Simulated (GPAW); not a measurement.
## ZnS: converging an optical spectrum

Aim: the k-mesh of the sum at mesh points that the static response and the spectrum of ZnS need.

Calculated with GPAW 26.7.0; DFT, PBE, plane-wave PAW (GPAW data sets), scalar-relativistic, RPA, optical limit.

Report form: the programs' logs are mostly left out.

The database entry behind the starting cell differs from later determinations by our own check (about 0.1 % short), so it need not match the best structure at ambient conditions.

**1. The structure**

It takes space group F-43m (No. 216, cubic). The conventional cell has a = 5.404 Å, b = 5.404 Å, c = 5.404 Å, α = 90.00°, β = 90.00°, γ = 90.00°. Zn has 4 S at 2.34 Å nearest. S has 4 Zn at 2.34 Å nearest. Farther neighbours and most contacts between anions are not listed.

As a file:

```cif
data_structure
_symmetry_space_group_name_H-M 'F-43m'
_symmetry_Int_Tables_number 216
_cell_length_a 5.4040
_cell_length_b 5.4040
_cell_length_c 5.4040
_cell_angle_alpha 90.000
_cell_angle_beta 90.000
_cell_angle_gamma 90.000
_cell_volume 157.81
loop_
_atom_site_label
_atom_site_type_symbol
_atom_site_symmetry_multiplicity
_atom_site_Wyckoff_symbol
_atom_site_fract_x
_atom_site_fract_y
_atom_site_fract_z
_atom_site_occupancy
Zn1 Zn 4 c 0.25000 0.25000 0.25000 1
S1 S 4 a 0.00000 0.00000 0.00000 1
```

**2. Ground state**

First the ground state: is it a metal or has it a gap?

gs.py reads:

```python
from ase import Atoms
from ase.dft.bandgap import bandgap
from gpaw import GPAW, PW, FermiDirac

atoms = Atoms(['Zn', 'S'],
              cell=[[0.000000000000, 2.702000000000, 2.702000000000],
                    [2.702000000000, 0.000000000000, 2.702000000000],
                    [2.702000000000, 2.702000000000, 0.000000000000]],
              scaled_positions=[[0.750000000000, 0.750000000000, 0.750000000000],
                                [0.000000000000, 0.000000000000, 0.000000000000]],
              pbc=[True, True, True])
atoms.calc = GPAW(mode=PW(550), xc='PBE', kpts={'size': (8, 8, 8), 'gamma': True},
                  occupations=FermiDirac(0.05), maxiter=150, txt='gs.txt')
print('energy (eV)', atoms.get_potential_energy())
print('Fermi level (eV)', atoms.calc.get_fermi_level())
print('valence electrons', atoms.calc.get_number_of_electrons())
print('gap (eV)', bandgap(atoms.calc, output=None)[0])
print('direct gap (eV)', bandgap(atoms.calc, direct=True, output=None)[0])
atoms.calc.write('gs.gpw')
```

Command:

```sh
$ OMP_NUM_THREADS=1 python gs.py
```

It took 10 s on 1 thread of Arm Neoverse V1, shared host; peak memory 0.14 GiB.

There is a gap, 2.10 eV on this mesh (points off the mesh can give less), so no carriers' term is needed.

**3. Bands for the response**

The response needs many more empty bands than the density does.

nscf.py reads:

```python
from ase.dft.bandgap import bandgap
from gpaw import GPAW, FermiDirac

calc = GPAW('gs.gpw').fixed_density(kpts={'size': (13, 13, 13), 'gamma': True}, nbands=39, convergence={'bands': 33},
                                    occupations=FermiDirac(0.001), txt='nscf.txt')
print('gap (eV)', bandgap(calc, output=None)[0])
print('direct gap (eV)', bandgap(calc, direct=True, output=None)[0])
print('top band over the Fermi level (eV)', min(calc.get_eigenvalues(kpt=k)[32] for k in range(len(calc.get_ibz_k_points()))) - calc.get_fermi_level())
calc.write('full.gpw', mode='all')
```

Command:

```sh
$ OMP_NUM_THREADS=1 python nscf.py
```

Wall time 3.1 min (1 thread); peak memory 0.22 GiB.

**4. Dielectric function, RPA**

Transitions between filled and empty bands, summed over the zone, give the optical response, so mesh, band count and broadening shape it.

The induced potential is part of this response.

df.py reads:

```python
from gpaw.response.df import DielectricFunction

df = DielectricFunction('full.gpw', frequencies={'type': 'nonlinear', 'domega0': 0.03, 'omega2': 8},
                        ecut=70,
                        eta=0.12,
                        nbands=33,
                        txt='df.txt')
for direction in ['x']:
    df.get_dielectric_function(xc='RPA', direction=direction, filename=f'df_{direction}.csv')
```

Command:

```sh
$ OMP_NUM_THREADS=1 python df.py
```

Run time: 13 s. Hardware: 1 thread; peak memory 0.3 GiB.

Values under the direct gap are tails of Lorentzian lines. Table of Im ε, E ∥ x by photon energy; read off at these points:

photon energy (eV), Im ε, E ∥ x and a bar:
```
    0.000        0.0 
    0.250        0.0 
    0.500        0.0 
    0.750        0.0 
    1.000        0.0 
    1.250        0.1 
    1.500        0.1 
    1.750        0.1 
    2.000        0.3 #
    2.250        0.4 #
    2.500        1.0 ###
    2.750        1.1 ###
    3.000        1.3 ###
    3.250        1.5 ####
    3.500        2.2 #####
    3.750        2.4 ######
    4.000        3.1 #######
    4.250        4.9 ############
    4.500        5.7 ##############
    4.607        6.4 ################
    4.750        5.4 #############
    5.000        4.8 ############
    5.250        5.4 #############
    5.500        5.3 #############
    5.750        8.8 #####################
    5.918       12.3 ##############################
    6.000       11.7 ############################
    6.250       10.2 #########################
    6.334       10.9 ##########################
    6.500        8.1 ####################
    6.750        5.4 #############
    7.000        4.7 ############
    7.250        5.0 ############
    7.500        6.1 ###############
    7.612        6.3 ###############
    7.750        6.1 ###############
    8.000        5.6 ##############
    8.250        4.9 ############
    8.500        5.1 ############
    8.750        4.1 ##########
    9.000        3.7 #########
    9.250        3.6 #########
    9.500        2.9 #######
    9.750        2.6 ######
   10.000        2.4 ######
   10.250        2.2 #####
   10.500        2.4 ######
   10.750        2.4 ######
   11.000        2.1 #####
   11.250        2.1 #####
   11.500        1.8 ####
   11.750        1.6 ####
   12.000        1.5 ####
   12.250        1.6 ####
   12.500        1.7 ####
   12.750        1.4 ###
   13.000        1.3 ###
   13.250        1.3 ###
   13.500        1.2 ###
   13.750        1.0 ###
```

**5. K-mesh of the sum at mesh points**

A plain sum over mesh points converges slowly, because sharp features of the joint density of states are sampled at few places.

df.py is that of step 4.

Each run of this series follows a band step on its own mesh, and only the first axis is run.

| k-mesh of the sum at mesh points | electronic dielectric constant ε∞, mean over x, y and z (by symmetry where fewer were run) | against the last (%) | curve against the last (%) | time | memory (GiB) |
| --- | --- | --- | --- | --- | --- |
| 5×5×5 | 6.432 | +15.42 | 47.1 | 27 s | 0.29 |
| 6×6×6 | 5.972 | +7.17 | 31.1 | 41 s | 0.29 |
| 8×8×8 | 5.666 | +1.67 | 22.0 | 69 s | 0.29 |
| 9×9×9 | 5.62 | +0.86 | 14.8 | 83 s | 0.29 |
| 11×11×11 | 5.585 | +0.22 | 12.3 | 2.2 min | 0.29 |
| 13×13×13 | 5.576 | +0.06 | 7.9 | 3.3 min | 0.3 |
| 15×15×15 | 5.574 | +0.02 | 8.5 | 5 min | 0.3 |
| 18×18×18 | 5.573 | +0.00 | 0.0 | 7.6 min | 0.31 |

The curve's departure is the area between Im ε of a run and of the last, over the area under the last, as far as both reach. Times are for 1 thread of Arm Neoverse V1, shared host, the bands' step included.

The Im ε has structure finer than the step of the table below, so its rows give means over 0.25 eV, whole bins alone (the curve runs from 0 to 14.0 eV). Peaks (eV: height): 5×5×5 2.095: 5.53, 3.721: 10.7, 4.156: 10.9, 5.125: 7.74, 5.816: 25.0, 7.788: 7.90; 11×11×11 4.024: 4.85, 4.700: 6.79, 5.969: 10.5, 6.441: 10.4, 8.026: 6.67; 18×18×18 5.969: 12.1.

The runs together. The Im ε by photon energy; means over each step:

| photon energy (eV) | 5×5×5 | 11×11×11 | 18×18×18 |
| --- | --- | --- | --- |
| 0.25 | 0.0186 | 0.00998 | 0.00974 |
| 0.50 | 0.0391 | 0.0205 | 0.0200 |
| 0.75 | 0.0645 | 0.0323 | 0.0313 |
| 1.00 | 0.100 | 0.0464 | 0.0446 |
| 1.25 | 0.159 | 0.0650 | 0.0615 |
| 1.50 | 0.287 | 0.0939 | 0.0855 |
| 1.75 | 0.721 | 0.160 | 0.129 |
| 2.00 | 3.41 | 0.457 | 0.262 |
| 2.25 | 2.92 | 0.487 | 0.560 |
| 2.50 | 0.754 | 0.674 | 0.911 |
| 2.75 | 0.506 | 1.51 | 1.12 |
| 3.00 | 0.596 | 1.19 | 1.45 |
| 3.25 | 1.06 | 1.56 | 1.43 |
| 3.50 | 3.58 | 1.88 | 2.07 |
| 3.75 | 8.64 | 2.41 | 2.34 |
| 4.00 | 6.47 | 4.38 | 3.49 |
| 4.25 | 7.42 | 3.75 | 5.02 |
| 4.50 | 2.15 | 5.27 | 5.56 |
| 4.75 | 1.81 | 6.30 | 5.13 |
| 5.00 | 4.74 | 4.88 | 5.15 |
| 5.25 | 6.00 | 4.89 | 5.39 |
| 5.50 | 6.90 | 6.89 | 5.74 |
| 5.75 | 20.6 | 8.35 | 8.66 |
| 6.00 | 14.6 | 9.97 | 11.9 |
| 6.25 | 6.29 | 9.53 | 9.51 |
| 6.50 | 3.69 | 9.78 | 7.30 |
| 6.75 | 2.07 | 6.41 | 6.55 |
| 7.00 | 2.27 | 4.56 | 5.18 |
| 7.25 | 4.30 | 4.40 | 4.88 |
| 7.50 | 5.94 | 5.74 | 5.77 |
| 7.75 | 7.03 | 5.66 | 5.97 |
| 8.00 | 4.55 | 6.33 | 5.91 |
| 8.25 | 3.61 | 5.15 | 4.95 |
| 8.50 | 4.76 | 4.61 | 4.69 |
| 8.75 | 4.55 | 4.51 | 4.47 |
| 9.00 | 3.16 | 3.52 | 3.51 |
| 9.25 | 4.98 | 3.36 | 3.50 |
| 9.50 | 3.55 | 3.26 | 3.15 |
| 9.75 | 3.18 | 2.55 | 2.59 |
| 10.00 | 3.67 | 2.29 | 2.24 |
| 10.25 | 3.73 | 2.20 | 2.31 |
| 10.50 | 2.92 | 2.46 | 2.48 |
| 10.75 | 2.16 | 2.47 | 2.42 |
| 11.00 | 1.98 | 2.20 | 2.18 |
| 11.25 | 1.96 | 1.92 | 1.85 |
| 11.50 | 1.39 | 1.78 | 1.75 |
| 11.75 | 1.46 | 1.56 | 1.77 |
| 12.00 | 1.28 | 1.63 | 1.60 |
| 12.25 | 0.954 | 1.73 | 1.52 |
| 12.50 | 0.853 | 1.54 | 1.58 |
| 12.75 | 1.06 | 1.37 | 1.44 |
| 13.00 | 1.37 | 1.36 | 1.32 |
| 13.25 | 2.18 | 1.31 | 1.20 |
| 13.50 | 1.39 | 1.00 | 1.19 |
| 13.75 | 0.925 | 0.999 | 1.11 |

From 9×9×9 on, the result stays within 1 % of the last run, at 18 % of its time. The curve still moves by 9 % between the last two runs.

**6. Summary of results**

```
k-mesh of the sum at mesh points : 9×9×9 (5.620, 83 s)
```

Settings that hold the static response within 1 %: k-mesh of the sum at mesh points: 9×9×9. The cheapest run is off by 15.4 %. The other settings weren't varied here. Convergence concerns the numerics only. Excitons and phonon-assisted transitions are missing; PBE gaps are as a rule too small, which pulls the onset down and ε∞ up. The sum runs over mesh points, so small or evenly spaced maxima can still be ripples of the mesh. In this version of GPAW the matrix elements of the optical limit are incomplete, which can lower ε − 1 by up to a tenth where first-row anions or d states rule, and shift it by more in d metals.

[Machine, clock and banner lines and Python warnings are left out of the logs.]

[Logs are printed without paths, hosts, clocks, repeated set-up lines and the standing remarks that a program may print on its own settings, such as how far it seeks lower states.]

[Hosts, paths, dates, database ids (printed as entryN), source tags and the programs' standing remarks are cut or masked in the printed files.]
